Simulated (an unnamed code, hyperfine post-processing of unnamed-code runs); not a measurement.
# Fermi-contact shifts in LiFeP2O7, part 2 of 2

Aim: the shifts that the unpaired electrons of Fe give to the NMR lines of 7Li, 31P and 17O in LiFeP2O7 at 330 K.

DFT, PBEsol+U, plane-wave PAW, default files, collinear spin, scalar-relativistic.

So far. Step 2 (Saturated spin state): Spin density in the ac plane at fractional y = 0.873, with atoms of Fe and O within 0.2 Å of it.

### 3. One ion reversed at a time

Above the ordering point the moments are not free: their couplings set the Weiss constant, which scales every shift. Reversing one ion measures these couplings, and shows at once how much of each shift that ion sends.

Input file input.yaml:

```yaml
crystal:
  lattice:
    - [-2.172912, 0.0, 8.869822]
    - [3.303653, -4.111219, 0.0]
    - [3.303653, 4.111219, 0.0]
  atoms:
    - { symbol: Fe, position: [0.0, 0.8741600465, 0.1258399535], spin: -4.0 }
    - { symbol: Fe, position: [0.5, 0.8741600465, 0.1258399535], spin: 4.0 }
    - { symbol: P, position: [0.2049949368, 0.7470556914, 0.6678455368] }
    - { symbol: P, position: [0.7049949368, 0.7470556914, 0.6678455368] }
    - { symbol: P, position: [0.2950050632, 0.3321544632, 0.2529443086] }
    - { symbol: P, position: [0.7950050632, 0.3321544632, 0.2529443086] }
    - { symbol: O, position: [0.0988242048, 0.6532083611, 0.8435702257] }
    - { symbol: O, position: [0.5988242048, 0.6532083611, 0.8435702257] }
    - { symbol: O, position: [0.128063469, 0.8726154886, 0.4629248196] }
    - { symbol: O, position: [0.628063469, 0.8726154886, 0.4629248196] }
    - { symbol: O, position: [0.3551790385, 0.9260113549, 0.8176058072] }
    - { symbol: O, position: [0.8551790385, 0.9260113549, 0.8176058072] }
    - { symbol: O, position: [0.25, 0.4741327058, 0.5258672942] }
    - { symbol: O, position: [0.75, 0.4741327058, 0.5258672942] }
    - { symbol: O, position: [0.4011757952, 0.1564297743, 0.3467916389] }
    - { symbol: O, position: [0.9011757952, 0.1564297743, 0.3467916389] }
    - { symbol: O, position: [0.1448209615, 0.1823941928, 0.0739886451] }
    - { symbol: O, position: [0.6448209615, 0.1823941928, 0.0739886451] }
    - { symbol: O, position: [0.371936531, 0.5370751804, 0.1273845114] }
    - { symbol: O, position: [0.871936531, 0.5370751804, 0.1273845114] }
    - { symbol: Li, position: [0.0, 0.2499137411, 0.7500862589] }
    - { symbol: Li, position: [0.5, 0.2499137411, 0.7500862589] }
magnetization:
  spin_polarized: true
kpoints:
  mp_grid: { grid: [3, 5, 5] }
scf:
  lower_state_search: "off"
  occupations: { method: fermi_dirac, width: 0.02 }
hamiltonian:
  xc: pbesol
  hubbard: [{ species: Fe, l: d, u_eff: 4 }]
output:
  efg:
    contact_densities: true
    quadrupole_moments_barn: { O: -0.02558, Li: -0.0401 }
  forces: false
```

Started as:

```bash
$ dft run input.yaml --threads 4 --pin off --max-ram 16384MiB --backend cpu --events-out ev --progress --plain --runs-dir out
```

Log:

```text
[a pick of lines, long numbers rounded; other set-up, energy and force rows are left out]
[...]
atom   1  Fe V_zz =    +2.711458   η = 0.0790   by run symmetry: allowed
[...]
atom   2  Fe V_zz =    +2.711458   η = 0.0790   by run symmetry: allowed
[...]
atom   3  P  V_zz =    +5.217803   η = 0.0807   by run symmetry: allowed
[...]
atom   4  P  V_zz =    +5.217803   η = 0.0807   by run symmetry: allowed
[...]
atom   5  P  V_zz =    +5.217803   η = 0.0807   by run symmetry: allowed
[...]
atom   6  P  V_zz =    +5.217803   η = 0.0807   by run symmetry: allowed
[...]
atom   7  O  V_zz =    +9.616410   η = 0.4454   by run symmetry: allowed   C_q = -5.9480 MHz
[...]
atom   8  O  V_zz =    +9.616410   η = 0.4454   by run symmetry: allowed   C_q = -5.9480 MHz
[...]
atom   9  O  V_zz =   +10.421196   η = 0.2485   by run symmetry: allowed   C_q = -6.4457 MHz
[...]
atom  12  O  V_zz =    +9.629732   η = 0.4471   by run symmetry: allowed   C_q = -5.9562 MHz
[...]
atom  13  O  V_zz =   +13.878744   η = 0.3276   by run symmetry: allowed   C_q = -8.5843 MHz
[...]
atom  14  O  V_zz =   +13.878744   η = 0.3276   by run symmetry: allowed   C_q = -8.5843 MHz
[...]
atom  15  O  V_zz =    +9.616410   η = 0.4454   by run symmetry: allowed   C_q = -5.9480 MHz
[...]
atom  16  O  V_zz =    +9.616410   η = 0.4454   by run symmetry: allowed   C_q = -5.9480 MHz
[...]
atom  17  O  V_zz =    +9.629732   η = 0.4471   by run symmetry: allowed   C_q = -5.9562 MHz
[...]
atom  18  O  V_zz =    +9.629732   η = 0.4471   by run symmetry: allowed   C_q = -5.9562 MHz
[...]
atom  19  O  V_zz =   +10.421196   η = 0.2485   by run symmetry: allowed   C_q = -6.4457 MHz
[...]
atom  20  O  V_zz =   +10.421196   η = 0.2485   by run symmetry: allowed   C_q = -6.4457 MHz
[...]
atom  21  Li V_zz =    +0.189089   η = 0.5942   by run symmetry: allowed   C_q = -0.1833 MHz
[...]
atom  22  Li V_zz =    +0.189089   η = 0.5942   by run symmetry: allowed   C_q = -0.1833 MHz
[...]
Occupation matrices written to <dir>
```

The job ended after 30 s (4 threads of Arm Neoverse V1, shared host; peak memory 1.4 GiB).

The parallel state has -20122.7638 eV at zero smearing. Each flip reverses one ion with all its periodic images. It gives an energy and, by half the change of the contact field, the share of that set of ions in each shift at 330 K (ppm; atoms of one site can get unlike shares):

```csv
atom reversed,energy (eV),change (meV),Li,P,O(1),O(2),O(3),O(4)
Fe1,-20122.8021,-38.3,-2.3 / 219,4410 / 11900,273 / 23300,1590 / 32500,1120 / 23900,2870
```

In mean-field theory Θ = ΔE (S + 1) / (6 S k_B): Θ = -104 K. Couplings between an ion and its own images are missing, and in this cell images lie no farther than 1.2 times the shortest distance between magnetic ions, so couplings that may matter are lost and this Θ is not relied on. Θ = 0 is used for the shifts.

### 4. Cost against result

Spin transfer to the ligands hangs on how far the functional delocalises the open shell, so other levels show how much the fields depend on it.

Contact fields (T) with all moments parallel; times on 4 threads of Arm Neoverse V1, shared host. Each level takes the cutoff that its files ask for.

```csv
level,moment (μB),time,Li,P,O(1),O(2),O(3),O(4)
PBEsol +U Fe 4 eV,10.00,89 s,0.0457,3.43,4.97,7.18,5.26,1.21
r2SCAN +U Fe 2.5 eV,10.00,1.9 min,0.0260,3.31,5.69,8.10,6.02,1.16
LDA +U Fe 4 eV,10.00,69 s,0.0450,3.28,4.86,7.06,5.14,1.18
```

### 5. From fields to shifts

The shift is δ = B · g μB (S + 1) / (3 k_B (T − Θ)) with g = 2; at 330 K and Θ = 0 K one tesla gives 4749 ppm. The anisotropy is a sum over point dipoles on the Fe ions, scaled alike; on atoms bound to Fe, spin in their own p shell adds an anisotropy that this leaves out.

```csv
site,nucleus,δ_iso (ppm),with the calculated Θ,reduced anisotropy (ppm),asymmetry
Li,7Li,217,165,-1360,0.02
P,31P,16300,12400,-1380,0.75
O(1),17O,23600,17900,4300,0.12
O(2),17O,34100,25900,5580,0.18
O(3),17O,25000,19000,4990,0.21
O(4),17O,5740,4370,714,0.33
```

The reduced anisotropy is δ_zz − δ_iso, with zz the principal value farthest from δ_iso. The Weiss constant adds its own doubt: exchange couplings from semilocal functionals with a U can miss even their sign, and a Θ lower by 100 K would lower every shift by 23 %.

7Li MAS at 7.05 T (116.7 MHz), 62.5 kHz, 330 K; contact and dipolar shift alone, no orbital or quadrupolar part; lines under 1.5 % of the strongest are left out. NMR lines, with heights relative to the strongest:

```csv
position (ppm),label,intensity
-1390.3,Li -3,4.5
-854.6,Li -2,25
-318.9,Li -1,34
216.9,Li centre,100
752.6,Li +1,78
1288.3,Li +2,10
```

31P MAS at 7.05 T (121.6 MHz), 62.5 kHz, 330 K; contact and dipolar shift alone, no orbital or quadrupolar part; lines under 1.5 % of the strongest are left out. Lines of the NMR spectrum (strongest = 100):

```csv
position (ppm),label,intensity
14214.2,P -4,1.6
14728.1,P -3,8.5
15242.0,P -2,31
15755.9,P -1,66
16269.7,P centre,100
16783.6,P +1,91
17297.5,P +2,24
17811.4,P +3,6.1
```

### 6. Summary of results

```yaml
spin_of_fe: 2.50
weiss_constant_mean_field_rough_not_used: -104 K
7li_contact_shift_at_330_k_theta_0_k: 217 ppm
31p_contact_shift_at_330_k_theta_0_k: 16300 ppm
17o_contact_shift_at_330_k_theta_0_k: 23600, 34100, 25000, 5740 ppm
```

What this shows: At 330 K the Fe moments shift 7Li on Li by 217 ppm, 31P on P by 16300 ppm, 17O on O(1) by 23600 ppm, 17O on O(2) by 34100 ppm, 17O on O(3) by 25000 ppm and 17O on O(4) by 5740 ppm, scaled with a pure Curie law. No measured Weiss constant is at hand, and the one from single flips is too rough to scale with, so the shifts are given for a pure Curie law; each 30 K of Θ would move them by about 9 %. The calculated Θ of -104 K would multiply them by 0.76. Over the levels shown that keep the moment, the field at Li runs from 0.0260 T (r2SCAN +U Fe 2.5 eV) to 0.0457 T (PBEsol +U Fe 4 eV). 1 further run of this session (trial settings, or flips that did not finish) is not shown. All this holds only well above the ordering temperature and the strongest exchange, neither of which is computed. The orbital (chemical) shift and the pseudocontact shift from g anisotropy are not included. For anions bound to the magnetic ion the point-dipole anisotropy lacks the spin in their own p orbitals, and their lines are broad and relax fast. The dipole sum is for a spherical crystallite; bulk susceptibility, which broadens real lines, and quadrupolar couplings are left out.

[Logs are printed without paths, hosts, clocks, repeated set-up lines and the standing remarks that a program may print on its own settings, such as how far it seeks lower states.]

[Hosts, paths, dates, database ids (printed as entryN), source tags and the programs' standing remarks are cut or masked in the printed files.]
